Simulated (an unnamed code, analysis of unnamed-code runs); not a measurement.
# Charge state 0 of P_B in BP (F-43m), part 2 of 2

Aim: the structure, spin and electronic states of P_B in BP (F-43m) with charge 0. The model is a cell of 64 host atoms with 1 B taken out and 1 P put in.

unnamed code; plane-wave PAW DFT, LDA; relaxation and single points of a defect supercell.

So far: The starting structure; Geometry, LDA.

### 3. Single point on the relaxed structure

Level of this step: plane-wave PAW DFT, LDA; single point of a neutral defect supercell on the structure relaxed with LDA (unnamed code).

The relaxed structure is kept and the sampling changed to a 2×2×2 shifted mesh. This run also reports how far each state near the gap is spread.

The sampling is now a 2×2×2 shifted mesh.

Input file q0.point/input.yaml:

```yaml
crystal:
  checkpoint: "../q0.relax_smeared.run"
  host: checkpoint
basis:
  ecutwfc: 420
  xc_grid: 2
hamiltonian:
  xc: lda
kpoints:
  mp_grid: { grid: [2, 2, 2], shift: [0.5, 0.5, 0.5] }
scf:
  occupations: { method: fermi_dirac, width: 0.01 }
  max_iter: 80
output:
  forces: true
  eigenvalues: true
  charged_corrections:
    epsilon: 9.3
    static_epsilon: 9.45
    defect_position: [0.5, 0.5, 0.5]
  eigenstates: { localisation: true }
  populations: true
  band_densities: [{ bands: [v1, v1] }, { bands: [c1, c1] }]
  write_density: true
  write_potential: true
  volumetric_format: npy
checkpoint:
  write: "../q0.point.run"
  compress: false
  write_wavefunctions: false
  write_every: 100000
```

Launch:

```bash
$ dft run input.yaml --threads 4 --pin off --max-ram 7536MiB --backend cpu --events-out ev --progress --plain --runs-dir out
```

Numbers of over 12 decimals in the logs are rounded to 6 here.

Log:

```text
[...]
Warning: the atoms were moved onto the symmetric positions of the space group found under crystal.symmetry.tolerance 1.0e-5 (fractional; [...]
Warning: at least one further symmetry operation maps every atom of the structure, as the run holds it, onto an atom to within 2.17e-5 (fractional), and is not used: no operation is sought that the atoms, as the run holds them, miss by more than 2.00e-5, [...]
crystal.checkpoint: the structure is that of <dir>, a `relax` run, at its step 6: its result, under lda at a charge of 0 e; 64 atoms read, 0 with a starting moment; no density is read with it (checkpoint.read); crystal.structure_sha256 for this input is
[...]
Crystal: 64 atoms, lattice volume = 724.303 Å³
Basis set: ecut = 420 eV, 14147 PW (Γ), exchange–correlation on 128×128×128 points (8 copies of the dense FFT grid, shifted against one another)
Bands: 193, of which v1, the nominal top of the filled ones, is band 129 counted from 1 (128 counted from 0)
Symmetry: 2 space group operations
[...]
k-points: 3 of 8 (time reversal used)
[...]
SCF iter   1: F=—  HF=-28625.235347 eV  |F-HF|=—  |Δ(HF+E_count)|=         —  Δρ=6.76e-3  dr2=3.98e-1  ethr=1.77e-3  ⟨swp⟩=8.0  Hψ=2937  notcnv=0  defer=77
[...]
SCF iter   7: F=-28625.110600 eV  HF=-28625.110601 eV  |F-HF|=1.42e-8  |Δ(HF+E_count)|=   7.87e-8  Δρ=1.47e-6  dr2=2.31e-8  ethr=3.88e-11  ⟨swp⟩=21.0  Hψ=5277  notcnv=0
SCF 1 converged in 7 iterations: F = -28625.110600 eV  dr2 = 2.31e-8
[...]
SCF converged after 7 iterations
Free energy (F): -28625.110600 eV
[...]
Internal energy: -28625.110600 eV  (E = F + TS)
E sigma→0 (E₀):  -28625.110600 eV
Fermi energy:    10.910197 eV
[...]
--- Forces (eV/Å), atoms counted from 1 ---
  atom   1  B      0.00014433    -0.00024533    -0.00014433
  atom   2  B     -0.00265274    -0.02367234     0.02295808
  [... 5 atoms left out ...]
  atom   8  P      0.19516221     0.19579681    -0.19516221
  [... 18 atoms left out ...]
  atom  27  B     -0.03457001     0.03467924     0.05421048
  [... 3 atoms left out ...]
  atom  31  P      0.19500507    -0.19611735     0.19393369
  [... 10 atoms left out ...]
  atom  42  B     -0.05421048     0.03467924     0.03457001
  [... 1 atom left out ...]
  atom  44  B      0.03482552    -0.05237007     0.03463704
  [... 1 atom left out ...]
  atom  46  P     -0.19393369    -0.19611735    -0.19500507
  [... 6 atoms left out ...]
  atom  53  P     -0.19644228     0.19680800     0.19644228
  [... 3 atoms left out ...]
  atom  57  P      0.00021566     0.00004433    -0.00021566
  atom  58  B      0.05326390     0.03509877    -0.03533666
  atom  59  B      0.03533666     0.03509877    -0.05326390
  [... 5 atoms left out ...]
  max |Σ_I F_I| component: 2.60e-6 eV/Å
--- Band table (eV) ---
[...]
[... further k-points left out ...]
--- Löwdin populations: 64 sites ---
  site symbol       q [e]
     0      B      3.7184
     1      B      3.7097
  [... 5 atoms left out ...]
     7      P      4.2920
  [... 18 atoms left out ...]
    26      B      3.7263
  [... 3 atoms left out ...]
    30      P      4.2920
  [... 10 atoms left out ...]
    41      B      3.7263
  [... 1 atom left out ...]
    43      B      3.7263
  [... 1 atom left out ...]
    45      P      4.2920
  [... 6 atoms left out ...]
    52      P      4.2920
  [... 3 atoms left out ...]
    56      P      4.8447
    57      B      3.7263
    58      B      3.7263
  [... 5 atoms left out ...]
  spilling = 0.009197 (of n_electrons = 258.000000)
--- Band densities, each state counted as filled ---
  window                                       electrons  max residual (eV)  cut levels
  bands: [v1, v1]                               2.000000             2.5e-9           0
  bands: [c1, c1]                               2.000000             6.2e-5           3
```

Wall time 32 s (4 threads of Arm Neoverse V1, shared host); peak memory 2 GiB.

Under LDA at a 2×2×2 shifted mesh the largest force component on this structure is 0.20 eV/Å, so it isn't at rest in these settings.

From eigenstates.tsv, first k-point; energies on the run's zero. The participation number counts the atoms that a state is spread over, of 64; bands count from 0.

```csv
spin,band,energy (eV),occupation,participation,largest share on,share
both,123,8.435,2.00,55.1,B1,0.03
both,124,8.435,2.00,55.1,B1,0.03
both,125,8.456,2.00,53.8,B9,0.03
both,126,9.148,2.00,62.8,B9,0.02
both,127,9.148,2.00,62.9,B17,0.02
both,128,10.693,2.00,34.9,P57,0.07
both,129,11.134,0.00,52.7,P57,0.06
both,130,11.134,0.00,52.7,P57,0.06
both,131,11.491,0.00,45.1,P8,0.07
both,132,11.552,0.00,50.2,P57,0.06
both,133,11.553,0.00,50.2,P57,0.06
```

Under LDA at the first k-point of a 2×2×2 shifted mesh, the highest filled state is spread over 35 of 64 atoms, and the lowest empty one, 0.44 eV above it, is spread over 53 of 64 atoms.

Löwdin populations of the atoms near the centre, and their excess over far atoms of the same element, which can also hold differences between inequivalent host sites (the log counts sites from 0):

| atom | distance from the centre (Å) | electrons | excess |
| --- | --- | --- | --- |
| P57 | 0.00 | 4.845 | 0.625 |
| P46 | 2.20 | 4.292 | 0.072 |
| P31 | 2.20 | 4.292 | 0.072 |
| P53 | 2.21 | 4.292 | 0.072 |
| P8 | 2.21 | 4.292 | 0.072 |
| B59 | 3.21 | 3.726 | 0.009 |
| B42 | 3.21 | 3.726 | 0.009 |
| B58 | 3.21 | 3.726 | 0.009 |

Smooth density of the highest filled band in the ac plane at fractional y = 0.500, through the centre, with atoms of B and P within 0.45 Å of it.

Values in units of 1e-2 Å⁻³, 13 rows by 16 columns, each cell a mean:
```
0.9 0.5 0.1 0.2 0.1 0.1 0.2 0.5 0.6 0.3 0.1 0.1 0.2 0.1 0.3 0.8
0.2 0.2 0.4 0.3 0.2 0.1 0.1 0.1 0.1 0.1 0.1 0.2 0.3 0.4 0.3 0.2
0.1 0.2 0.4 0.3 0.2 0.2 0.2 0.1 0.1 0.2 0.2 0.2 0.3 0.4 0.3 0.1
0.1 0.1 0.2 0.2 0.2 0.4 0.4 0.3 0.3 0.4 0.5 0.3 0.2 0.2 0.2 0.1
0.1 0.1 0.2 0.2 0.4 0.6 0.5 0.4 0.4 0.4 0.6 0.5 0.3 0.2 0.1 0.1
0.5 0.3 0.1 0.2 0.3 0.3 0.9 2.5 2.7 1.6 0.3 0.3 0.2 0.1 0.1 0.5
0.6 0.4 0.0 0.1 0.3 0.2 1.5 2.5 1.7 2.5 0.3 0.2 0.2 0.1 0.2 0.6
0.4 0.2 0.1 0.2 0.4 0.4 0.6 1.9 2.2 1.0 0.4 0.4 0.2 0.1 0.1 0.3
0.0 0.1 0.2 0.2 0.4 0.6 0.5 0.3 0.2 0.4 0.6 0.5 0.3 0.2 0.1 0.1
0.1 0.2 0.2 0.2 0.2 0.4 0.3 0.3 0.3 0.3 0.4 0.3 0.2 0.3 0.2 0.1
0.1 0.2 0.4 0.3 0.2 0.2 0.2 0.1 0.1 0.1 0.2 0.2 0.3 0.4 0.3 0.1
0.3 0.2 0.3 0.3 0.2 0.1 0.1 0.2 0.2 0.1 0.1 0.1 0.2 0.3 0.2 0.3
0.9 0.5 0.1 0.1 0.1 0.0 0.2 0.6 0.6 0.4 0.1 0.1 0.1 0.1 0.3 0.9
```
Columns run along a (9.0 Å), rows up along c (9.0 Å). Atoms in or near the plane, at fractional coordinates: B at (0.00, 0.00), B at (0.25, 0.25), B at (0.00, 0.50), B at (0.25, 0.75), B at (0.50, 0.00), B at (0.75, 0.25), P at (0.50, 0.50), B at (0.75, 0.75).

Smooth density of the lowest empty band in the ac plane at fractional y = 0.500, through the centre, with atoms of B and P within 0.45 Å of it.

Ten steps, logarithmic in the rise over the least value, from '0' (0.05 × 1e-2 Å⁻³) to '9' (1.03 × 1e-2 Å⁻³), each cell a mean:
```
1246777776531246777777531
3456777776543446777777643
5667666666665666666667665
7776677766677776667766777
7776788766777776678876677
7776787765778876677787677
7776787766788887667787677
7776676667888887666766677
6666655678899998866556666
5556677788999999887776655
4356778889999999888777644
0246788889996899988877531
2346778889998999988877542
4456777889999999887777654
6666666778999999876666666
7776666567888888765666677
7776777666788887667776677
7776787766788876677787677
7776788765778876678887677
7776677766777776667776777
6676666666666666666666766
4566777776554556677777654
2356777776532346777777642
0246777776540246777777531
```
Columns run along a (9.0 Å), rows up along c (9.0 Å). Atoms in or near the plane, at fractional coordinates: B at (0.00, 0.00), B at (0.25, 0.25), B at (0.00, 0.50), B at (0.25, 0.75), B at (0.50, 0.00), B at (0.75, 0.25), P at (0.50, 0.50), B at (0.75, 0.75).

Valence density in the ac plane at fractional y = 0.500, through the centre, with atoms of B and P within 0.45 Å of it. It is the smooth field of the valence electrons, not physical close to the nuclei.

Values in e/Å³, 13 rows by 16 columns, each cell a mean:
```
0.64 0.50 0.24 0.12 0.10 0.18 0.40 0.63 0.63 0.50 0.24 0.11 0.10 0.18 0.39 0.64
0.30 0.32 0.33 0.33 0.31 0.32 0.32 0.30 0.30 0.32 0.32 0.32 0.32 0.34 0.33 0.31
0.09 0.18 0.42 0.66 0.64 0.50 0.23 0.11 0.09 0.17 0.39 0.65 0.64 0.53 0.24 0.11
0.08 0.16 0.41 0.65 0.62 0.49 0.19 0.08 0.07 0.14 0.36 0.64 0.62 0.54 0.23 0.09
0.23 0.28 0.35 0.38 0.36 0.30 0.24 0.24 0.24 0.24 0.28 0.35 0.38 0.37 0.30 0.24
0.60 0.47 0.25 0.14 0.11 0.17 0.40 0.61 0.58 0.52 0.22 0.12 0.12 0.20 0.38 0.59
0.58 0.53 0.21 0.09 0.06 0.14 0.48 0.48 0.32 0.60 0.22 0.07 0.07 0.15 0.40 0.65
0.51 0.42 0.28 0.18 0.15 0.19 0.35 0.55 0.56 0.44 0.23 0.16 0.16 0.24 0.37 0.49
0.16 0.23 0.37 0.49 0.49 0.36 0.22 0.16 0.16 0.19 0.30 0.46 0.51 0.43 0.28 0.18
0.07 0.15 0.42 0.65 0.60 0.51 0.20 0.08 0.06 0.14 0.38 0.65 0.59 0.56 0.22 0.09
0.12 0.21 0.41 0.60 0.61 0.47 0.25 0.14 0.12 0.20 0.38 0.59 0.62 0.49 0.26 0.14
0.41 0.38 0.30 0.24 0.22 0.27 0.35 0.40 0.41 0.37 0.30 0.23 0.23 0.28 0.35 0.41
0.61 0.53 0.22 0.09 0.08 0.16 0.40 0.64 0.61 0.53 0.22 0.09 0.08 0.16 0.40 0.66
```
Columns run along a (9.0 Å), rows up along c (9.0 Å). Atoms in or near the plane, at fractional coordinates: B at (0.00, 0.00), B at (0.25, 0.25), B at (0.00, 0.50), B at (0.25, 0.75), B at (0.50, 0.00), B at (0.75, 0.25), P at (0.50, 0.50), B at (0.75, 0.75).

From the caveats of place-levels on the LDA run of this state at a 2×2×2 shifted mesh, each cut to its opening words:

- charge 0: its alignment with the host at atomic sites is doubtful: the mean over the far sites moves by -0.0993 eV from their farther parts to their nearer, more than [...]

### 4. Results

* charge: 0
* total moment: none, the run has no spin polarisation
* energy gained in the first finished relaxation of this state as set up: 4.12 eV, from the randomly displaced start
* largest displacement from the ideal sites: 0.26 Å
* neighbours of P57: P 2.20, P 2.20, P 2.20, P 2.20, B 3.21, B 3.21, B 3.21, B 3.21, B 3.21, B 3.21, B 3.21, B 3.21, B 3.21, B 3.21 Å
* move of P57 off its site: 0.00 Å
* highest filled state at the first k-point: spread over 35 of 64 atoms
* lowest empty state at the first k-point: 0.44 eV above it, spread over 53 of 64 atoms

At charge 0 the cell relaxes by 4.12 eV from its start (a figure that depends in part on that start) in its first finished relaxation; after the last one (LDA) atoms stand up to 0.26 Å from the ideal sites; at the first k-point the highest filled state is spread over 35 of 64 atoms and the lowest empty one lies 0.44 eV above it. place-levels (LDA) holds charge 0 at 0 μB (lowest) and 2 μB (0.33 eV over the lowest), and puts (+1/0) at 0.88 eV above the valence top, with a gap of 1.14 eV. The energy fell by 4.117 eV from the randomly displaced start; against the sites as typed, P53 ends farthest off, by 0.26 Å, once the mean shift is taken out. Limits: the images are only 9.0 Å apart; LDA makes the gap too small and tends to spread out bound carriers; force components of up to 0.20 eV/Å remain in a run at the final settings.

[Logs are printed without paths, hosts, clocks, repeated set-up lines and the standing remarks that a program may print on its own settings, such as how far it seeks lower states.]

[Hosts, paths, dates, database ids (printed as entryN), source tags and the programs' standing remarks are cut or masked in the printed files.]

[A defect's name tells the site on which it was built; relaxed atoms can leave that site.]

[For some hosts the program warned that the k-mesh of the response run may be too coarse for force constants and the static dielectric constant; such warnings are not shown here.]
